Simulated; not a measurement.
## Collinear magnetic orders of GdIn5Rh

Wanted: the moments of GdIn5Rh and the energy of each order that was tried.

Program: an electronic-structure code. Level of theory: PBE with U = 4.8 eV on Gd f; plane-wave spin-polarised DFT, collinear, default PAW files, self-consistent single point. Results are calculated unless marked as measured.

## (1) The starting structure

It takes space group P4/mmm (No. 123, tetragonal). The conventional cell has a = 4.646 Å, b = 4.646 Å, c = 7.472 Å, α = 90.00°, β = 90.00°, γ = 90.00°. Nearest to Gd lie 12 In at 3.24 to 3.29 Å. Nearest to In lie 2 Rh at 2.75 Å and 7 In at 2.96 to 3.29 Å and 2 Gd at 3.24 Å. Nearest to In lie 8 In at 3.24 Å and 4 Gd at 3.29 Å. Nearest to Rh lie 8 In at 2.75 Å. Farther neighbours are not listed.

## (2) Start 1: ferro +

A self-consistent run from these starting moments shows which magnetic state they lead to.

All moments start parallel, the simplest order.

File input.yaml:

```yaml
crystal:
  lattice:
    - [4.64585129, 0.0, 0.0]
    - [0.0, 4.64585129, 0.0]
    - [0.0, 0.0, 7.47232489]
  atoms:
    - { symbol: Gd, position: [0.0, 0.0, 0.0], spin: 7.0 }
    - { symbol: In, position: [0.0, 0.5, 0.30212564] }
    - { symbol: In, position: [0.0, 0.5, 0.69787436] }
    - { symbol: In, position: [0.5, 0.0, 0.30212564] }
    - { symbol: In, position: [0.5, 0.0, 0.69787436] }
    - { symbol: In, position: [0.5, 0.5, 0.0] }
    - { symbol: Rh, position: [0.0, 0.0, 0.5] }
magnetization:
  spin_polarized: true
kpoints:
  mp_grid: { grid: [10, 10, 6] }
hamiltonian:
  xc: pbe
  hubbard:
    sites: [{ species: Gd, l: f, u_eff: 4.8 }]
    projectors: ortho-atomic
scf:
  occupations: { method: fermi_dirac, width: 0.1 }
  lower_state_search: "off"
checkpoint:
  write: ground.run
  compress: false
  write_wavefunctions: false
  write_every: 100000
```

Run with:

```sh
> dft run input.yaml --threads 4 --pin off --max-ram 8192MiB --backend cpu --events-out ev --progress --plain --runs-dir out
```

Numbers of over 12 decimals in the logs are rounded to 6 here.

Log:

```text
Engine: dft, aarch64-unknown-linux-gnu
Pseudopotentials: kind: paw
Pseudopotential: Gd, paw, valence charge 18, recommended cutoff 420 eV (normal), Gd.paw
Pseudopotential: In, paw, valence charge 13, recommended cutoff 420 eV (normal), In.paw
Pseudopotential: Rh, paw, valence charge 17, recommended cutoff 420 eV (normal), Rh.paw
Functional definition: PBE
  parameter kappa = 0.804
  parameter beta = 0.066725
  exchange = pbe_x(kappa = kappa, mu = beta*pi^2/3)
  correlation = pbe_c(beta = beta)
Crystal: 7 atoms, lattice volume = 161.282 Å³
Basis set: ecut = 420 eV, 3169 PW (Γ)
Bands: 65, of which v1, the nominal top of the filled ones, is band 50 counted from 1 (49 counted from 0)
Symmetry: 16 space group operations
Space group: P4/mmm (ITA 123), of the structure as read, at distance tolerance 5.4e-5 Å
Magnetic group: BNS 123.339 (UNI 999), of the structure as read, at distance tolerance 5.4e-5 Å
k-points: 84 of 600
Non-local potential: Gd, projectors of the file, l = 0: 3, l = 1: 2, l = 2: 2, l = 3: 3
Non-local potential: In, projectors of the file, l = 0: 2, l = 1: 2, l = 2: 2, l = 3: 2
Non-local potential: Rh, projectors of the file, l = 0: 3, l = 1: 2, l = 2: 2, l = 3: 1
PAW form: soft (Blöchl's): semilocal exchange-correlation on the pseudo side does not see the compensation charge
PAW one-centre angular grid: Gd, 590 points (default); XC on 64 Gauss nodes
PAW one-centre angular grid: In, 590 points (default); XC on 64 Gauss nodes
PAW one-centre angular grid: Rh, 590 points (default); XC on 64 Gauss nodes
Initial density: superposition of atomic densities (chi_scale 0.1, normalization cell, long waves kept (reshape's long-wave potential 0.13 eV rms))
Starting moments: Σ|m| = 7 μB on 1 of 7 sites
Initial wavefunctions: pseudopotential atomic-orbital guess
Functional: x = pbe(κ = 0.804, μ = 0.219515), c = pbe(β = 0.066725)
SCF iter   1: F=—  HF=-43753.541245 eV  |F-HF|=—  |Δ(HF+E_count)|=         —  Δρ=3.88e-1 (↑1.78e-1 ↓3.88e-1)  dr2=1.06e3  dr2_m=2.42e1  M=1.161 μB ∫|m|=1.707 μB  β_m=0.30  ethr=3.10e-3  ⟨swp⟩=7.2  Hψ=41955  notcnv=0  defer=2
preconditioner: auto → Kerker (q_TF=auto, 2.519 Å⁻¹)  [metal: Δε(μ)=0.002 eV  Ē_g=13.446 eV  σ=0.100 eV  W_gap=0.01  n_scr=36 (ndim 8)  ℏωp=27.7 eV  f_vac=0.000  D(μ)=3.98/eV (n_scr^D=28)]
spin=Collinear: Kerker preconditioning applied to the charge; magnetization (m = ρ↑ − ρ↓) channel mixes plain (no charge-response kernel on spin).
SCF iter   2: F=—  HF=-43839.288213 eV  |F-HF|=—  |Δ(HF+E_count)|=    8.57e1  Δρ=4.00e-1 (↑4.00e-1 ↓2.36e-1)  dr2=7.40e2  dr2_m=1.19e1  M=0.498 μB ∫|m|=0.629 μB  β_m=0.30  ethr=3.10e-3  ⟨swp⟩=8.8  Hψ=37720  notcnv=2  defer=437
SCF iter   3: F=—  HF=-43727.414068 eV  |F-HF|=—  |Δ(HF+E_count)|=    1.12e2  Δρ=2.10e-1 (↑5.47e-2 ↓2.10e-1)  dr2=5.12e1  dr2_m=2.32e1  M=5.997 μB ∫|m|=6.189 μB  β_m=1.00  ethr=3.10e-3  ⟨swp⟩=4.6  Hψ=34424  notcnv=0  defer=368
SCF iter   4: F=—  HF=-43719.777175 eV  |F-HF|=—  |Δ(HF+E_count)|=    7.64e0  Δρ=8.14e-2 (↑5.76e-2 ↓8.14e-2)  dr2=5.33e1  dr2_m=2.58e-1  M=4.971 μB ∫|m|=5.252 μB  β_m=0.30  ethr=3.10e-3  ⟨swp⟩=4.4  Hψ=28443  notcnv=0  defer=660
SCF iter   5: F=—  HF=-43755.405690 eV  |F-HF|=—  |Δ(HF+E_count)|=    3.56e1  Δρ=4.49e-1 (↑4.49e-1 ↓1.10e-1)  dr2=5.87e2  dr2_m=4.39e1  M=0.543 μB ∫|m|=0.705 μB  β_m=0.30  ethr=3.10e-3  ⟨swp⟩=6.6  Hψ=33801  notcnv=0  defer=395
SCF iter   6: F=—  HF=-43795.217784 eV  |F-HF|=—  |Δ(HF+E_count)|=    3.98e1  Δρ=4.22e-1 (↑1.86e-1 ↓4.22e-1)  dr2=8.09e2  dr2_m=2.31e1  M=0.297 μB ∫|m|=0.512 μB  β_m=0.30  ethr=3.10e-3  ⟨swp⟩=6.6  Hψ=41568  notcnv=0  defer=268
SCF iter   7: F=—  HF=-43719.734249 eV  |F-HF|=—  |Δ(HF+E_count)|=    7.55e1  Δρ=1.78e-1 (↑1.42e-1 ↓1.78e-1)  dr2=6.62e0  dr2_m=3.72e1  M=6.901 μB ∫|m|=7.094 μB  β_m=1.00  ethr=3.10e-3  ⟨swp⟩=6.5  Hψ=34175  notcnv=2  defer=489
SCF iter   8: F=—  HF=-43714.858930 eV  |F-HF|=—  |Δ(HF+E_count)|=    4.88e0  Δρ=2.25e-2 (↑1.03e-2 ↓2.25e-2)  dr2=1.70e0  dr2_m=3.13e-1  M=7.057 μB ∫|m|=7.357 μB  β_m=1.00  ethr=3.10e-3  ⟨swp⟩=4.5  Hψ=30202  notcnv=0  defer=372
SCF iter   9: F=—  HF=-43720.529041 eV  |F-HF|=—  |Δ(HF+E_count)|=    5.67e0  Δρ=8.62e-3 (↑7.64e-3 ↓8.62e-3)  dr2=1.20e0  dr2_m=6.69e-4  M=7.078 μB ∫|m|=7.364 μB  β_m=0.30  ethr=1.70e-3  ⟨swp⟩=2.6  Hψ=18039  notcnv=0  defer=344
Mixer restart at iter 9: flushing history
spin-set hold released at iteration 9 (site moments contracting): the magnetisation degrees of freedom join the quasi-Newton model from the next iteration; the mixer history was flushed
[...]
SCF iter  12: F=—  HF=-43727.222896 eV  |F-HF|=—  |Δ(HF+E_count)|=   3.04e-1  Δρ=1.79e-3 (↑1.79e-3 ↓1.13e-3)  dr2=1.67e-2  dr2_m=1.17e-3  M=7.106 μB ∫|m|=7.361 μB  β_m=0.51  ethr=2.45e-4  ⟨swp⟩=4.2  Hψ=24853  notcnv=0  defer=356
SCF iter  13: F=—  HF=-43727.220058 eV  |F-HF|=—  |Δ(HF+E_count)|=   2.84e-3  Δρ=7.52e-4 (↑7.50e-4 ↓7.52e-4)  dr2=8.52e-3  dr2_m=2.84e-4  M=7.110 μB ∫|m|=7.365 μB  β_m=0.66  ethr=1.67e-5  ⟨swp⟩=2.2  Hψ=20445  notcnv=0  defer=348
SCF iter  14: F=—  HF=-43727.219882 eV  |F-HF|=—  |Δ(HF+E_count)|=   1.76e-4  Δρ=3.55e-4 (↑3.28e-4 ↓3.55e-4)  dr2=1.76e-3  dr2_m=2.28e-5  M=7.114 μB ∫|m|=7.371 μB  β_m=0.83  ethr=8.52e-6  ⟨swp⟩=1.9  Hψ=12550  notcnv=0  defer=348
SCF iter  15: F=—  HF=-43727.220037 eV  |F-HF|=—  |Δ(HF+E_count)|=   1.54e-4  Δρ=1.41e-4 (↑1.38e-4 ↓1.41e-4)  dr2=4.10e-4  dr2_m=9.09e-7  M=7.116 μB ∫|m|=7.374 μB  β_m=0.92  ethr=1.76e-6  ⟨swp⟩=2.0  Hψ=13372  notcnv=0  defer=348
SCF iter  16: F=—  HF=-43727.220123 eV  |F-HF|=—  |Δ(HF+E_count)|=   8.65e-5  Δρ=6.18e-5 (↑6.07e-5 ↓6.18e-5)  dr2=8.77e-5  dr2_m=1.33e-7  M=7.116 μB ∫|m|=7.375 μB  β_m=0.96  ethr=4.10e-7  ⟨swp⟩=2.0  Hψ=18425  notcnv=0  defer=348
SCF iter  17: F=—  HF=-43727.220125 eV  |F-HF|=—  |Δ(HF+E_count)|=   1.83e-6  Δρ=1.98e-5 (↑1.38e-5 ↓1.98e-5)  dr2=7.03e-6  dr2_m=8.39e-8  M=7.116 μB ∫|m|=7.375 μB  β_m=0.98  ethr=8.77e-8  ⟨swp⟩=2.0  Hψ=18233  notcnv=0  defer=348
SCF iter  18: F=—  HF=-43727.220124 eV  |F-HF|=—  |Δ(HF+E_count)|=   8.28e-7  Δρ=6.54e-6 (↑6.54e-6 ↓6.43e-6)  dr2=8.69e-7  dr2_m=5.09e-10  M=7.116 μB ∫|m|=7.374 μB  β_m=0.99  ethr=7.03e-9  ⟨swp⟩=2.0  Hψ=13323  notcnv=0  defer=348
iter 19 met the thresholds in force, and the SCF goes on: an eigenvalue changes by 0.85 meV, over its tolerance of 0.50 meV (output.eigenvalues, Limitations)
SCF iter  19: F=-43727.220124 eV  HF=-43727.220124 eV  |F-HF|=6.21e-8  |Δ(HF+E_count)|=   2.26e-8  Δρ=2.52e-6 (↑2.21e-6 ↓2.52e-6)  dr2=8.98e-8  dr2_m=8.86e-10  M=7.116 μB ∫|m|=7.374 μB  β_m=0.99  ethr=1.00e-10  ⟨swp⟩=10.4  Hψ=48975  notcnv=0
SCF iter  20: F=-43727.220124 eV  HF=-43727.220124 eV  |F-HF|=1.61e-9  |Δ(HF+E_count)|=   9.99e-9  Δρ=9.87e-7 (↑9.42e-7 ↓9.87e-7)  dr2=6.95e-9  dr2_m=1.29e-10  M=7.116 μB ∫|m|=7.374 μB  ethr=8.98e-11  ⟨swp⟩=1.0  Hψ=29948  notcnv=0
SCF 1 converged in 20 iterations: F = -43727.220124 eV  dr2 = 6.95e-9
  greatest PAW one-centre occupation: 1.000 electrons in one spin orbital (limit 2), on the Rh atom at site 6 (counted from 0), in its partial waves of l = 0
SCF converged after 20 iterations
an eigenvalue changed by more than its tolerance at an iteration that met the thresholds in force, so the SCF went on 1 time: the last check found none over its tolerance
Magnetization: 7.1160 μB (53.5580 up, 46.4420 down)
Absolute magnetization: 7.3722 μB (∫|ρ↑−ρ↓|, with the PAW one-centre terms)
Spin contamination: 0.1074 ħ² per cell (⟨S²⟩ above its minimum at these occupations)
Per-site moments (μB) at R_I (Å): [(7.125716, 1.336185), (-0.00862406, 1.135851), (-0.00862406, 1.135851), (-0.00862406, 1.135851), (-0.00862406, 1.135851), (-0.015817, 1.336185), (-0.023737, 1.135851)]
Free energy (F): -43727.220124 eV
Harris-Foulkes:  -43727.220124 eV  (|F-HF|=1.61e-9)
Internal energy: -43727.136749 eV  (E = F + TS)
E sigma→0 (E₀):  -43727.178437 eV
Entropy (-TS):   -0.083375 eV (-11.911 meV/atom)
Fermi energy:    12.983976 eV
--- Per-component energies (eV) ---
  E_band       = -229.728191
  E_kinetic    = 2199.857442
  E_local      = -9580.439376  (includes V_loc(G=0)·N_el)
  E_nonlocal   = 2472.277446
  E_hartree    = 3807.860886
  E_xc         = -1537.828037
  E_vxc        = -1036.136189  (∫ρ·V_xc dr)
  E_hubbard    = 0.082644  (on-site DFT+U / exact-exchange correction)
  E_vhub       = -16.684121  (the Hubbard potential's part of the band-sum identity)
  E_paw        = -30805.542001  (= ΣΔE_a)
  E_vpaw       = -1884.325059  (= ΣTr[D̂ρ^β])
  E_aug_tail   = 0.000996  (compensation charges beyond the density's cutoff)
  E_ewald      = -10283.406748
  E_smearing   = -0.083375  (= −TS)
  E_closure    = -0.000000  (closes the sum)
  Σ components = -43727.220124   (vs F -43727.220124, Δ=0.00e0)
Occupation matrices written to <dir>
```

Run time: 95 s. Hardware: 4 threads of Arm Neoverse V1, shared host; peak memory 1.7 GiB; 5.9 min of CPU time.

Reading the cycles: dr2 is the Hartree energy of the density residual (eV), the measure of convergence; HF is the Harris–Foulkes estimate of the energy, which meets the free energy F at convergence.

Site moment by atom:

| atom | site moment (μB) |
| --- | --- |
| Gd1 | 7.13 |
| In2 | -0.01 |
| In3 | -0.01 |
| In4 | -0.01 |
| In5 | -0.01 |
| In6 | -0.02 |
| Rh7 | -0.02 |

The run ends ferromagnetic, with moments up to 7.13 μB.

## (3) Order 2, typed as antiferro q=(1/2,1/2,0) +−

Wavevectors q are in fractions of the reciprocal vectors of the first cell as typed.

Now an order with opposed moments, at the same cutoff and smearing.

This order needs a doubled cell of 14 atoms.

input.yaml, the sections that differ from step 2:

```yaml
crystal:
  lattice:
    - [9.29170258, 0.0, 0.0]
    - [4.64585129, 4.64585129, 0.0]
    - [0.0, 0.0, 7.47232489]
  atoms:
    - { symbol: Gd, position: [0.0, 0.0, 0.0], spin: 7.0 }
    - { symbol: Gd, position: [0.5, 0.0, 0.0], spin: -7.0 }
    - { symbol: In, position: [0.75, 0.5, 0.30212564] }
    - { symbol: In, position: [0.25, 0.5, 0.30212564] }
    - { symbol: In, position: [0.75, 0.5, 0.69787436] }
    - { symbol: In, position: [0.25, 0.5, 0.69787436] }
    - { symbol: In, position: [0.25, 0.0, 0.30212564] }
    - { symbol: In, position: [0.75, 0.0, 0.30212564] }
    - { symbol: In, position: [0.25, 0.0, 0.69787436] }
    - { symbol: In, position: [0.75, 0.0, 0.69787436] }
    - { symbol: In, position: [0.0, 0.5, 0.0] }
    - { symbol: In, position: [0.5, 0.5, 0.0] }
    - { symbol: Rh, position: [0.0, 0.0, 0.5] }
    - { symbol: Rh, position: [0.5, 0.0, 0.5] }
kpoints:
  mp_grid: { grid: [5, 10, 6] }
# magnetization, hamiltonian, scf, checkpoint: as in step 2
```

Log:

```text
[...]
Crystal: 14 atoms, lattice volume = 322.564 Å³
Basis set: ecut = 420 eV, 6325 PW (Γ)
Bands: 129, of which v1, the nominal top of the filled ones, is band 100 counted from 1 (99 counted from 0)
[... 1 set-up line left out ...]
[...]
k-points: 48 of 300
[...]
Starting moments: Σ|m| = 14 μB on 2 of 14 sites
Starting magnetic order: antiferromagnet; a translation exchanges its spin sublattices: spin-degenerate at every k-point
[...]
SCF iter   1: F=—  HF=-87507.209841 eV  |F-HF|=—  |Δ(HF+E_count)|=         —  Δρ=3.02e-1 (↑3.02e-1 ↓3.02e-1)  dr2=2.09e3  dr2_m=4.84e1  M=0.000 μB ∫|m|=3.344 μB  β_m=0.30  ethr=3.10e-3  ⟨swp⟩=5.6  Hψ=22594  notcnv=0  defer=136
[...]
SCF iter  20: F=-87454.449366 eV  HF=-87454.449366 eV  |F-HF|=2.87e-9  |Δ(HF+E_count)|=   1.82e-8  Δρ=9.09e-7 (↑9.09e-7 ↓9.09e-7)  dr2=1.25e-8  dr2_m=1.65e-10  M=0.000 μB ∫|m|=14.803 μB  ethr=5.00e-11  ⟨swp⟩=12.2  Hψ=24768  notcnv=0
SCF 1 converged in 20 iterations: F = -87454.449366 eV  dr2 = 1.25e-8
[...]
SCF converged after 20 iterations
Magnetization: 0.0000 μB (100.0000 up, 100.0000 down)
Absolute magnetization: 14.8131 μB (∫|ρ↑−ρ↓|, with the PAW one-centre terms)
[...]
Per-site moments (μB) at R_I (Å): [(7.147899, 1.336185), (-7.147899, 1.336185), (1.436010400396841e-18, 1.135851), (-1.9029098822535078e-16, 1.135851), (-9.091881247019559e-17, 1.135851), (-1.6966549881409187e-17, 1.135851), (-2.206485569048558e-16, 1.135851), (3.7931907221472974e-16, 1.135851), (3.4944347283999136e-17, 1.135851), (1.9330029351713602e-17, 1.135851), (9.838365010359438e-16, 1.336185), (-9.838365010359438e-16, 1.336185), (0.010441, 1.135851), (-0.010441, 1.135851)]
Free energy (F): -87454.449366 eV
[...]
Internal energy: -87454.283309 eV  (E = F + TS)
E sigma→0 (E₀):  -87454.366338 eV
Entropy (-TS):   -0.166057 eV (-11.861 meV/atom)
Fermi energy:    12.984438 eV
[...]
Occupation matrices written to <dir>
```

It took 97 s on 4 threads; peak memory 3.6 GiB.

Site moment by atom:

| atom | site moment (μB) |
| --- | --- |
| Gd1 | 7.15 |
| Gd2 | -7.15 |
| In3 | 0.00 |
| In4 | 0.00 |
| In5 | 0.00 |
| In6 | 0.00 |
| In7 | 0.00 |
| In8 | 0.00 |
| In9 | 0.00 |
| In10 | 0.00 |
| In11 | 0.00 |
| In12 | 0.00 |
| Rh13 | 0.01 |
| Rh14 | -0.01 |

The run ends antiferromagnetic, with moments up to 7.15 μB, 0.651 meV an atom below the first run in free energy.

## (4) Order 3, typed as antiferro q=(0,1/2,0) +−

The density is converged from the given moments; the state reached depends on that start.

The cell is doubled to 14 atoms to hold this order.

This run holds the same structure in another cell (a 9.292 → 4.646 Å, b 6.570 → 9.292 Å, γ 45.0 → 90.0°).

input.yaml, the sections that differ from step 3:

```yaml
crystal:
  lattice:
    - [4.64585129, 0.0, 0.0]
    - [0.0, 9.29170258, 0.0]
    - [0.0, 0.0, 7.47232489]
  atoms:
    - { symbol: Gd, position: [0.0, 0.0, 0.0], spin: 7.0 }
    - { symbol: Gd, position: [0.0, 0.5, 0.0], spin: -7.0 }
    - { symbol: In, position: [0.0, 0.25, 0.30212564] }
    - { symbol: In, position: [0.0, 0.75, 0.30212564] }
    - { symbol: In, position: [0.0, 0.25, 0.69787436] }
    - { symbol: In, position: [0.0, 0.75, 0.69787436] }
    - { symbol: In, position: [0.5, 0.0, 0.30212564] }
    - { symbol: In, position: [0.5, 0.5, 0.30212564] }
    - { symbol: In, position: [0.5, 0.0, 0.69787436] }
    - { symbol: In, position: [0.5, 0.5, 0.69787436] }
    - { symbol: In, position: [0.5, 0.25, 0.0] }
    - { symbol: In, position: [0.5, 0.75, 0.0] }
    - { symbol: Rh, position: [0.0, 0.0, 0.5] }
    - { symbol: Rh, position: [0.0, 0.5, 0.5] }
kpoints:
  mp_grid: { grid: [10, 5, 6] }
# magnetization, hamiltonian, scf, checkpoint: as in step 3
```

Log:

```text
[...]
Crystal: 14 atoms, lattice volume = 322.564 Å³
Basis set: ecut = 420 eV, 6333 PW (Γ)
Bands: 129, of which v1, the nominal top of the filled ones, is band 100 counted from 1 (99 counted from 0)
Symmetry: 8 space group operations
[...]
k-points: 72 of 300
[...]
Starting moments: Σ|m| = 14 μB on 2 of 14 sites
[...]
Free energy (F): -87454.458187 eV
[...]
Internal energy: -87454.292198 eV  (E = F + TS)
E sigma→0 (E₀):  -87454.375193 eV
Entropy (-TS):   -0.165990 eV (-11.856 meV/atom)
Fermi energy:    12.982381 eV
[...]
Occupation matrices written to <dir>
[key lines of the parts left out:]
SCF converged after 20 iterations
Magnetization: 0.0000 μB (100.0000 up, 100.0000 down)
```

The job ended after 2.4 min (4 threads; peak memory 4.5 GiB).

Site moment by atom:

| atom | site moment (μB) |
| --- | --- |
| Gd1 | 7.16 |
| Gd2 | -7.16 |
| In3 | 0.00 |
| In4 | 0.00 |
| In5 | 0.00 |
| In6 | 0.00 |
| In7 | -0.01 |
| In8 | 0.01 |
| In9 | -0.01 |
| In10 | 0.01 |
| In11 | 0.00 |
| In12 | 0.00 |
| Rh13 | 0.01 |
| Rh14 | -0.01 |

The run ends antiferromagnetic, with moments up to 7.16 μB, 1.28 meV an atom below the first run in free energy.

## (5) Ranking

Lowest of the starts tried; no proof of the ground state. Ranking, by row:

| typed order | final state | order kept | energy over the lowest (meV an atom) | energy (meV a magnetic atom) | largest moment (μB) | net moment (μB a cell) | atoms |
| --- | --- | --- | --- | --- | --- | --- | --- |
| antiferro q=(0,1/2,0) +- | antiferromagnetic | yes | 0 | 0 | 7.157 | 0 | 14 |
| antiferro q=(1/2,1/2,0) +- | antiferromagnetic | yes | 0.63 | 4.411 | 7.148 | 0 | 14 |
| ferro + | ferromagnetic | yes | 1.281 | 8.97 | 7.126 | 7.116 | 7 |

## (6) Results

| Item | Value |
| --- | --- |
| lowest state found | antiferromagnetic (typed antiferro q=(0,1/2,0) +−) |
| largest site moment in that state | 7.16 μB |
| net moment a cell in that state | 0 μB |
| next state | antiferromagnetic, 4.41 meV a magnetic atom higher |

In words: Of the runs that finished, the antiferromagnetic state from the start «antiferro q=(0,1/2,0) +−» lies lowest, with moments up to 7.16 μB, 4.4 meV a magnetic atom below the next, another antiferromagnetic state. The moments on Gd change by no more than 1 % between the orders, so they keep their size.

Caveats: Only free energies at a smearing of 0.1 eV are compared; with states at the Fermi level the differences shift at zero width. Only the starts of this study were tried; further patterns, canted and longer-period orders are not in the ranking. The cell is a computed entry of a database, at its computed volume; whether it is the phase that this substance takes at low temperature was not checked, so the results belong to this structure alone. The program's own search for lower states was off in the run that this rests on. The 4f shell is half filled, so it carries no orbital moment to first order.

[Logs and program files are shortened in this print: banners, set-up blocks, solver, clock and traceback lines can be left out without a mark of their own.]

[Logs are printed without paths, hosts, clocks, repeated set-up lines and the standing remarks that a program may print on its own settings, such as how far it seeks lower states.]

[Hosts, paths, dates, database ids (printed as entryN), source tags and the programs' standing remarks are cut or masked in the printed files.]

[Where a cell is said to come from a database of computed structures, the database is the Materials Project.]
